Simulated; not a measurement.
# How well the gap of BN (Qingsongite) can be computed, part 2 of 3

Aim: a best estimate of the quasiparticle gap of BN (Qingsongite), with each correction and its cost laid out.

Density functionals, hybrids, G0W0, plane waves, PAW. Known limits of the many-body steps: not at the basis limit; coarse k mesh.

So far. Step 6 (PBE0): The gap stands +2.08 eV against PBE. Step 7 (DDH-PBE0): The gap stands +1.80 eV against PBE; the share of exchange is 0.217, one over an ε∞ of 4.6.

In doubt: masses and optical values from hybrid runs of this build are listed as unsure (step 13), which bears on the screening that GW takes from such a start.

## 8. Dielectric tensor

The response to a uniform field gives ε∞, a yardstick for the screening that GW builds on its mesh.

This step: dielectric response by perturbation theory, PBE, plane waves, PAW; PAW set soft_1.

input.yaml

```yaml
crystal:
  lattice:
    - [0.0, 1.8075, 1.8075]
    - [1.8075, 0.0, 1.8075]
    - [1.8075, 1.8075, 0.0]
  atoms:
    - { symbol: B, position: [0.0, 0.0, 0.0] }
    - { symbol: "N", position: [0.25, 0.25, 0.25] }
kpoints:
  mp_grid: { grid: [10, 10, 10] }
hamiltonian:
  xc: pbe
  pseudopotentials: { kind: paw, paw: { folder: soft_1 } }
scf:
  occupations: { method: fixed }
dielectric: {}
```

Launch:

```sh
$ dft run input.yaml --threads 3 --pin off --max-ram 92160MiB --backend cuda --events-out ev --progress --plain --runs-dir out --devices 1 --max-vram 13GiB
```

Numbers of over 12 decimals in the logs are rounded to 6 here.

What it wrote:

```text
GPUs: using 1 of 1 available (devices: 1).
[...]
GPU FFT provider: cuFFT
GPU libraries: cuBLAS 13.8.2, cuFFT 12.4.0, cuSOLVER 12.3.4
Crystal: 2 atoms, lattice volume = 11.810 Å³
Basis set: ecut = 420 eV, 259 PW (Γ), exchange–correlation on 36×36×36 points (8 copies of the dense FFT grid, shifted against one another)
Bands: 8, of which v1, the nominal top of the filled ones, is band 4 counted from 1 (3 counted from 0)
Symmetry: 24 space group operations
k-points: 171 of 1000 (irreducible under 4 space group operations, time reversal used)
[...]
GPU buffer pool allocated for 5832 grid points (all kernels)
[...]
SCF iter   1: F=—  HF=-542.931746 eV  |F-HF|=—  |Δ(HF+E_count)|=         —  Δρ=1.45e-1  dr2=2.02e0  ethr=3.10e-3  ⟨swp⟩=4.0  Hψ=8116  notcnv=0  defer=292
[...]
SCF iter   8: F=-542.279262 eV  HF=-542.279262 eV  |F-HF|=5.68e-13  |Δ(HF+E_count)|=  1.37e-10  Δρ=1.15e-7  dr2=8.17e-13  ethr=1.25e-12  ⟨swp⟩=3.0  Hψ=4816  notcnv=0
SCF 1 converged in 8 iterations: F = -542.279262 eV  dr2 = 8.17e-13
[...]
the response reads at least the filled bands of the reference SCF and the lowest empty band at each k-point, and that SCF's band table does not vouch for those bands. The notice of the band table in this run's record says why
[...]
DFPT response loops at Γ: preconditioner auto → none (the input reference at scf.mixing.eps_inf says where Resta's filter doesn't serve); β = 0.50; Broyden in place of MSR1
── the response to a field inside a basis, on 10×10×10 k-points: an SCF that follows is theirs, and a resumed run solves both again ──
[...]
GPU FFT provider: cuFFT
GPU libraries: cuBLAS 13.8.2, cuFFT 12.4.0, cuSOLVER 12.3.4
Bands: 5, of which v1, the nominal top of the filled ones, is band 4 counted from 1 (3 counted from 0)
k-points: 110 of 1000 (irreducible under 6 space group operations, time reversal used)
[...]
GPU buffer pool allocated for 5832 grid points (all kernels)
GPU transforms: band sums: pruned to the plane-wave sphere, on 18×18×18
Eigensolver: Dense (110 Hₖ)
[...]
SCF 1 converged in 4 iterations: F = -542.281576 eV  dr2 = 2.10e-9
[...]
SCF converged after 8 iterations
Free energy (F): -542.279262 eV
[...]
Internal energy: -542.279262 eV  (E = F + TS)
E sigma→0 (E₀):  -542.279262 eV
Fermi energy:    11.169489 eV
[...]
--- Band table (eV; the first three rows and the last of 171) ---
[...]
--- Dielectric response (ions clamped): 3 representative field directions + reference, inside a basis on a mesh of 1000 k-points (Σ response iterations 15) ---
  ε∞ (high-frequency dielectric tensor):
        4.607479    -0.000000     0.000000
       -0.000000     4.607479     0.000000
        0.000000     0.000000     4.607479
  Born effective charges Z* (e; rows j = field, columns β = displacement):
    site 0:
         1.91017    0.00000   -0.00000
         0.00000    1.91017    0.00000
        -0.00000    0.00000    1.91017
    site 1:
        -1.91017   -0.00000    0.00000
        -0.00000   -1.91017   -0.00000
         0.00000   -0.00000   -1.91017
  Z* charge neutrality: 1.502e-4 e pre-enforcement
  solved inside a basis spanned on kpoints, on 10×10×10 k-points, its susceptibility summed on 14×14×14: ε∞ is read to err by 1.1e-2, Z* by 6.2e-3 e (field_mesh: kpoints solves on kpoints); Z* is corrected for what the basis lacks
```

The job ended after 22 s (1 × NVIDIA H100 80GB HBM3 (shared by 6 runs) with 3 threads of AMD EPYC 7R13 (Zen 3), shared host; peak memory 0.98 GiB; 29 s of CPU time).

This step gave:

```
stated error of ε∞ : 0.011
```

One over ε∞ averages 0.22, near the quarter of exact exchange in PBE0.

High-frequency dielectric tensor:

```
4.61 0.00 0.00
0.00 4.61 0.00
0.00 0.00 4.61
```

## 9. G0W0, 8×8×8 mesh, 12 empty bands, screening to 60 eV, PAW set soft_1 files

Now the one-shot GW correction: screening in the RPA, then the self-energy of the levels asked for. This step takes PAW set soft_1 files.

This step: G0W0 on PBE, plane waves, PAW; PAW set soft_1.

input.yaml, the sections that differ from step 8:

```yaml
kpoints:
  mp_grid: { grid: [8, 8, 8] }
gw:
  n_empty_bands: 12
  ecut_chi: 60
  qp_bands: [v2, c2]
  qp_kpoints: band_edges
  screening: { model: contour_deformation }
# crystal, hamiltonian, scf: as in step 8
# dielectric: removed
```

What it wrote:

```text
GPUs: using 1 of 1 available (devices: 1).
[...]
GPU FFT provider: cuFFT
GPU libraries: cuBLAS 13.8.2, cuFFT 12.4.0, cuSOLVER 12.3.4
Crystal: 2 atoms, lattice volume = 11.810 Å³
Basis set: ecut = 420 eV, 259 PW (Γ)
Bands: 8, of which v1, the nominal top of the filled ones, is band 4 counted from 1 (3 counted from 0)
Symmetry: 24 space group operations
[...]
k-points: 29 of 512 (time reversal used)
[...]
1     6     20.5650    -8.0587    -4.8043   -14.9582  0.8435    22.6830    22.6602  root
[...]
23     3      6.3444   -22.6411     4.6082   -17.3688  0.8137     5.6774     5.6803  root
    23     4      7.7197   -22.0573     4.1670   -17.4346  0.8227     7.2629     7.2640  root
    23     5     20.7661    -7.9987    -4.6739   -14.4877  0.8448    22.5985    22.5811  root
    23     6     22.3428    -8.4695    -5.2096   -15.6212  0.8362    24.3086    24.2849  root
[key lines of the parts left out:]
SCF converged after 6 iterations
Free energy (F): -542.279054 eV
Fermi energy:    11.169687 eV
```

Wall time 23 s (1 × NVIDIA H100 80GB HBM3 (shared by 6 runs) with 3 threads); peak memory 0.93 GiB; 21 s of CPU time.

Numbers from this step:

* bands summed: 16
* RPA ε∞ on this mesh (eigenvalues): 4.517, 4.517, 4.517
* plane waves in the screening matrix: 15
* G0W0 gap on the mesh: 5.620 eV
* k of the valence top: 0, 0, 0
* k of the conduction bottom: 0, -0.5, -0.5
* starting gap on the mesh: 4.466 eV
* least direct G0W0 gap on the computed points: 10.83 eV

The gap on the mesh goes from 4.47 eV to 5.62 eV, a correction of +1.15 eV. Between the two edge states, bare exchange in place of the xc potential would open the gap by 8.81 eV, and correlation takes back 7.65 eV.

## 10. G0W0, 8×8×8 mesh, 35 empty bands, screening to 120 eV, PAW set soft_1 files

Bands and screening cutoff are moved together, since each hides the error of the other.

input.yaml, as its differences from that of step 9:

```diff
@@ -16,4 +16,4 @@
 gw:
-  n_empty_bands: 12
-  ecut_chi: 60
+  n_empty_bands: 35
+  ecut_chi: 120
   qp_bands: [v2, c2]
```

What it wrote:

```text
GPUs: using 1 of 1 available (devices: 1).
[...]
GPU FFT provider: cuFFT
GPU libraries: cuBLAS 13.8.2, cuFFT 12.4.0, cuSOLVER 12.3.4
Crystal: 2 atoms, lattice volume = 11.810 Å³
Basis set: ecut = 420 eV, 259 PW (Γ)
Bands: 8, of which v1, the nominal top of the filled ones, is band 4 counted from 1 (3 counted from 0)
Symmetry: 24 space group operations
[...]
k-points: 29 of 512 (time reversal used)
[...]
1     6     20.5650    -8.0587    -5.4410   -14.9582  0.8361    22.0342    22.0236  root
[...]
23     3      6.3444   -22.6411     4.0832   -17.3688  0.8095     5.1461     5.1553  root
    23     4      7.7197   -22.0573     3.6027   -17.4346  0.8179     6.6940     6.6997  root
    23     5     20.7661    -7.9987    -5.2693   -14.4877  0.8382    21.9932    21.9857  root
    23     6     22.3428    -8.4695    -5.8017   -15.6212  0.8285    23.7038    23.6928  root
[key lines of the parts left out:]
SCF converged after 6 iterations
Free energy (F): -542.279054 eV
Fermi energy:    11.169687 eV
```

Wall time 16 s (1 × NVIDIA H100 80GB HBM3 (shared by 6 runs) with 3 threads); peak memory 0.97 GiB.

This step gave:

```
bands summed                                 : 39
RPA ε∞ on this mesh (eigenvalues)            : 4.471, 4.471, 4.471
plane waves in the screening matrix          : 27
G0W0 gap on the mesh                         : 5.895 eV
k of the valence top                         : 0, 0, 0
k of the conduction bottom                   : 0, -0.5, -0.5
starting gap on the mesh                     : 4.466 eV
least direct G0W0 gap on the computed points : 10.88 eV
```

Against the run with 8×8×8 mesh, 12 empty bands, screening to 60 eV, PAW set soft_1 files, the gap moves by +0.28 eV.

## 11. G0W0, 8×8×8 mesh, 75 empty bands, screening to 200 eV, PAW set soft_1 files

input.yaml, as its differences from that of step 10:

```diff
@@ -16,4 +16,4 @@
 gw:
-  n_empty_bands: 35
-  ecut_chi: 120
+  n_empty_bands: 75
+  ecut_chi: 200.0
   qp_bands: [v2, c2]
```

What it wrote:

```text
GPUs: using 1 of 1 available (devices: 1).
[...]
GPU FFT provider: cuFFT
GPU libraries: cuBLAS 13.8.2, cuFFT 12.4.0, cuSOLVER 12.3.4
Crystal: 2 atoms, lattice volume = 11.810 Å³
Basis set: ecut = 420 eV, 259 PW (Γ)
Bands: 8, of which v1, the nominal top of the filled ones, is band 4 counted from 1 (3 counted from 0)
Symmetry: 24 space group operations
[...]
k-points: 29 of 512 (time reversal used)
[...]
GPU buffer pool allocated for 5832 grid points (all kernels)
[...]
SCF iter   1: F=—  HF=-542.931690 eV  |F-HF|=—  |Δ(HF+E_count)|=         —  Δρ=1.45e-1  dr2=2.02e0  ethr=3.10e-3  ⟨swp⟩=4.0  Hψ=1375  notcnv=0  defer=46
[...]
SCF iter   6: F=-542.279054 eV  HF=-542.279054 eV  |F-HF|=1.98e-8  |Δ(HF+E_count)|=   3.56e-7  Δρ=1.94e-5  dr2=1.06e-8  ethr=1.25e-9  ⟨swp⟩=3.1  Hψ=1218  notcnv=0
SCF 1 converged in 6 iterations: F = -542.279054 eV  dr2 = 1.06e-8
[...]
G₀W₀ screening: q 1/29
[... further progress lines ...]
SCF converged after 6 iterations
Free energy (F): -542.279054 eV
[...]
Internal energy: -542.279054 eV  (E = F + TS)
E sigma→0 (E₀):  -542.279054 eV
Fermi energy:    11.169687 eV
[...]
--- Band table (eV; the first three rows and the last of 29) ---
[...]
0     3     11.1697   -22.8532     2.5518   -19.2879  0.8250    10.1521    10.1562  root
     0     4     11.1697   -22.8532     2.5518   -19.2879  0.8250    10.1521    10.1562  root
     0     5     19.9949    -7.9536    -5.5204   -14.6768  0.8384    21.2044    21.1976  root
     0     6     19.9949    -7.9536    -5.5204   -14.6768  0.8384    21.2044    21.1976  root
     1     3     10.7900   -22.6870     2.6181   -19.0227  0.8244     9.7394     9.7439  root
     1     4     10.7900   -22.6870     2.6181   -19.0227  0.8244     9.7394     9.7439  root
     1     5     20.3562    -8.7946    -5.5657   -15.4618  0.8349    21.4635    21.4576  root
     1     6     20.5650    -8.0587    -5.6574   -14.9582  0.8351    21.8148    21.8072  root
     2     3     10.0417   -22.5452     2.7963   -18.6341  0.8226     8.9213     8.9268  root
     2     4     10.0417   -22.5452     2.7963   -18.6341  0.8226     8.9213     8.9268  root
     2     5     20.8072    -9.4874    -5.6531   -16.1610  0.8318    21.8329    21.8276  root
     2     6     21.5140    -8.0086    -5.8860   -15.1806  0.8307    22.8091    22.8001  root
     3     3      9.4448   -22.5508     2.9653   -18.4140  0.8207     8.2669     8.2733  root
     3     4      9.4448   -22.5508     2.9653   -18.4140  0.8207     8.2669     8.2733  root
     3     5     21.1677    -9.9273    -5.7037   -16.6060  0.8301    22.1476    22.1427  root
     3     6     21.8799    -7.7569    -5.9070   -14.9187  0.8314    23.1436    23.1348  root
     4     3      9.2280   -22.5720     3.0305   -18.3494  0.8200     8.0291     8.0359  root
     4     4      9.2280   -22.5720     3.0305   -18.3494  0.8200     8.0291     8.0359  root
     4     5     21.3023   -10.0915    -5.7185   -16.7689  0.8296    22.2659    22.2612  root
     4     6     21.8854    -7.6378    -5.8666   -14.7319  0.8328    23.1211    23.1128  root
     5     3     10.0591   -22.3507     2.7397   -18.5045  0.8232     8.9472     8.9526  root
     5     4     10.0591   -22.3507     2.7397   -18.5045  0.8232     8.9472     8.9526  root
     5     5     19.3213    -8.1052    -5.3721   -14.5388  0.8407    20.3879    20.3828  root
     5     6     21.5254    -8.3798    -5.8483   -15.5339  0.8298    22.8404    22.8312  root
[...]
20     3      6.2650   -22.2403     3.7332   -17.0911  0.8089     4.8357     4.8490  root
    20     4      6.2650   -22.2403     3.7332   -17.0911  0.8089     4.8357     4.8490  root
    20     5     15.6360    -8.0447    -4.6230   -13.2851  0.8527    16.2547    16.2533  root
    20     6     20.4064    -7.9318    -5.2302   -13.9273  0.8478    21.1742    21.1716  root
    23     3      6.3444   -22.6411     3.8090   -17.3688  0.8077     4.8669     4.8811  root
    23     4      7.7197   -22.0573     3.3118   -17.4346  0.8159     6.3993     6.4088  root
    23     5     20.7661    -7.9987    -5.4851   -14.4877  0.8370    21.7750    21.7700  root
    23     6     22.3428    -8.4695    -6.0344   -15.6212  0.8269    23.4674    23.4600  root
```

The job ended after 26 s (1 × NVIDIA H100 80GB HBM3 (shared by 6 runs) with 3 threads; peak memory 0.97 GiB).

This step gave:

* bands summed: 79
* RPA ε∞ on this mesh (eigenvalues): 4.384, 4.384, 4.384
* plane waves in the screening matrix: 65
* q-points in the mesh: 512
* G0W0 gap on the mesh: 6.097 eV
* k of the valence top: 0, 0, 0
* k of the conduction bottom: 0, -0.5, -0.5
* starting gap on the mesh: 4.466 eV
* Z at the valence top: 0.8250
* Z at the conduction bottom: 0.8527
* least direct G0W0 gap on the computed points: 11.04 eV

Against the run with 8×8×8 mesh, 35 empty bands, screening to 120 eV, PAW set soft_1 files, the gap moves by +0.20 eV.

Limits: finite bands, cutoff and mesh. v1 is the top filled band, c1 the lowest empty one. Levels before and after the correction, in eV, zero at the valence-band top of each column:

```
           conduction bottom  valence top
Kohn-Sham               4.47         0.00
     G0W0               6.10         0.00
```

|  | level | occupation | energy (eV) |
| --- | --- | --- | --- |
| Kohn-Sham | Γ v2-v1 | 2 | 0.000 |
| Kohn-Sham | Γ c1-c2 | 0 | 8.825 |
| Kohn-Sham | (0 -0.5 -0.5) v2-v1 | 2 | -4.905 |
| Kohn-Sham | (0 -0.5 -0.5) c1 | 0 | 4.466 |
| Kohn-Sham | (0 -0.5 -0.5) c2 | 0 | 9.237 |
| G0W0 | Γ v2-v1 | 2 | 0.000 |
| G0W0 | Γ c1-c2 | 0 | 11.041 |
| G0W0 | (0 -0.5 -0.5) v2-v1 | 2 | -5.307 |
| G0W0 | (0 -0.5 -0.5) c1 | 0 | 6.097 |
| G0W0 | (0 -0.5 -0.5) c2 | 0 | 11.015 |

The parts of the quasiparticle energy at the two band edges (eV; QP = start + Σx + Σc − Vxc):

```
     run               edge  start      Σx     Σc     Vxc     Z     QP
16 bands        valence top  11.17  -22.85   3.59  -19.29  0.84  11.19
16 bands  conduction bottom  15.64   -8.04  -4.06  -13.29  0.86  16.81
39 bands        valence top  11.17  -22.85   2.92  -19.29  0.83  10.52
39 bands  conduction bottom  15.64   -8.04  -4.46  -13.29  0.85  16.42
79 bands        valence top  11.17  -22.85   2.55  -19.29  0.82  10.16
79 bands  conduction bottom  15.64   -8.04  -4.62  -13.29  0.85  16.25
```

## 12. G0W0@PBE, 6×6×6 mesh, 35 empty bands, screening to 120 eV, PAW set soft_1 files

Only the mesh changes. It samples the long-range screening, which converges on its own terms. Bands and cutoff differ from the step before, so it is read against an earlier run that matches them.

input.yaml, as its differences from that of step 11:

```diff
@@ -9,3 +9,3 @@
 kpoints:
-  mp_grid: { grid: [8, 8, 8] }
+  mp_grid: { grid: [6, 6, 6] }
 hamiltonian:
@@ -16,4 +16,4 @@
 gw:
-  n_empty_bands: 75
-  ecut_chi: 200.0
+  n_empty_bands: 35
+  ecut_chi: 120
   qp_bands: [v2, c2]
```

What it wrote:

```text
GPUs: using 1 of 1 available (devices: 1).
[...]
GPU FFT provider: cuFFT
GPU libraries: cuBLAS 13.8.2, cuFFT 12.4.0, cuSOLVER 12.3.4
Crystal: 2 atoms, lattice volume = 11.810 Å³
Basis set: ecut = 420 eV, 259 PW (Γ)
Bands: 8, of which v1, the nominal top of the filled ones, is band 4 counted from 1 (3 counted from 0)
Symmetry: 24 space group operations
[...]
k-points: 16 of 216 (time reversal used)
[...]
1     6     20.9060    -8.0603    -5.5443   -15.0848  0.8340    22.3975    22.3861  root
[...]
14     3      5.1133   -22.6870     4.4299   -16.9598  0.8021     3.8033     3.8160  root
    14     4      6.6770   -21.7995     3.8097   -16.8744  0.8138     5.5541     5.5616  root
    14     5     20.6687    -8.4385    -5.2116   -14.8657  0.8365    21.8919    21.8843  root
    14     6     22.9714    -7.9750    -6.0119   -15.3537  0.8251    24.3505    24.3381  root
[key lines of the parts left out:]
SCF converged after 6 iterations
Free energy (F): -542.275357 eV
Fermi energy:    11.172323 eV
```

Elapsed: 13 s, on 1 × NVIDIA H100 80GB HBM3 (shared by 6 runs) with 3 threads; peak memory 0.96 GiB; 4.8 s of CPU time.

Numbers from this step:

```yaml
bands_summed: 39
rpa_eps_infinity_on_this_mesh_eigenvalues: 4.555, 4.555, 4.555
plane_waves_in_the_screening_matrix: 27
g0w0_gap_on_the_mesh: 5.894 eV
k_of_the_valence_top: 0, 0, 0
k_of_the_conduction_bottom: 0, -0.5, -0.5
starting_gap_on_the_mesh: 4.465 eV
least_direct_g0w0_gap_on_the_computed_points: 10.88 eV
```

Against the run with 8×8×8 mesh, 35 empty bands, screening to 120 eV, PAW set soft_1 files, the gap moves by −0.001 eV.

## 13. G0W0@HSE06, 8×8×8 mesh, 35 empty bands, screening to 120 eV, PAW set soft_1 files

The same correction from a different start measures what one shot leaves open.

This step: G0W0 on HSE06, plane waves, PAW; PAW set soft_1.

input.yaml, as its differences from that of step 12:

```diff
@@ -9,5 +9,5 @@
 kpoints:
-  mp_grid: { grid: [6, 6, 6] }
+  mp_grid: { grid: [8, 8, 8] }
 hamiltonian:
-  xc: pbe
+  xc: hse06
   pseudopotentials: { kind: paw, paw: { folder: soft_1 } }
```

What it wrote:

```text
GPUs: using 1 of 1 available (devices: 1).
[...]
GPU FFT provider: cuFFT
GPU libraries: cuBLAS 13.8.2, cuFFT 12.4.0, cuSOLVER 12.3.4
Crystal: 2 atoms, lattice volume = 11.810 Å³
Basis set: ecut = 420 eV, 259 PW (Γ)
Bands: 8, of which v1, the nominal top of the filled ones, is band 4 counted from 1 (3 counted from 0)
Symmetry: 24 space group operations
[...]
k-points: 29 of 512 (time reversal used)
[...]
1     5     21.2060    -8.6343    -5.0231   -14.4339  0.8544    21.9848    21.9824  root
     1     6     21.4826    -7.9308    -5.1078   -13.8895  0.8542    22.3362    22.3334  root
[...]
23     3      5.0543   -22.6430     3.7194   -18.6077  0.8302     4.7378     4.7383  root
    23     4      6.5875   -22.1142     3.3139   -18.5479  0.8376     6.3349     6.3352  root
    23     5     21.5396    -7.7469    -4.9594   -13.4111  0.8565    22.2464    22.2444  root
    23     6     23.2925    -8.3332    -5.4037   -14.4695  0.8481    24.0275    24.0251  root
[key lines of the parts left out:]
Free energy (F): -542.455996 eV
Fermi energy:    10.306477 eV
```

Run time: 28 s. Hardware: 1 × NVIDIA H100 80GB HBM3 (shared by 6 runs) with 3 threads; peak memory 1.2 GiB.

Numbers from this step:

- bands summed: 39
- RPA ε∞ on this mesh (eigenvalues): 3.928, 3.928, 3.928
- plane waves in the screening matrix: 27
- G0W0 gap on the mesh: 6.386 eV
- k of the valence top: 0, 0, 0
- k of the conduction bottom: 0, -0.5, -0.5
- starting gap on the mesh: 5.783 eV
- least direct G0W0 gap on the computed points: 11.48 eV

Against the run with 8×8×8 mesh, 35 empty bands, screening to 120 eV, PAW set soft_1 files on PBE, the gap moves by +0.49 eV, while the start moved by +1.32 eV.

[end of part 2 of 3]

[Paths, hosts, dates, memory and timing lines, banners, echoed tables and standing remarks are left out of the program output.]

[Logs are printed without paths, hosts, clocks, repeated set-up lines and the standing remarks that a program may print on its own settings, such as how far it seeks lower states.]

[Runs of the session that timed out or met a known fault of the program may be left out.]

[Cells called generated may have been cut or substituted from an entry of the Crystallography Open Database or the Materials Project.]

[Hosts, paths, dates, database ids (printed as entryN), source tags and the programs' standing remarks are cut or masked in the printed files.]
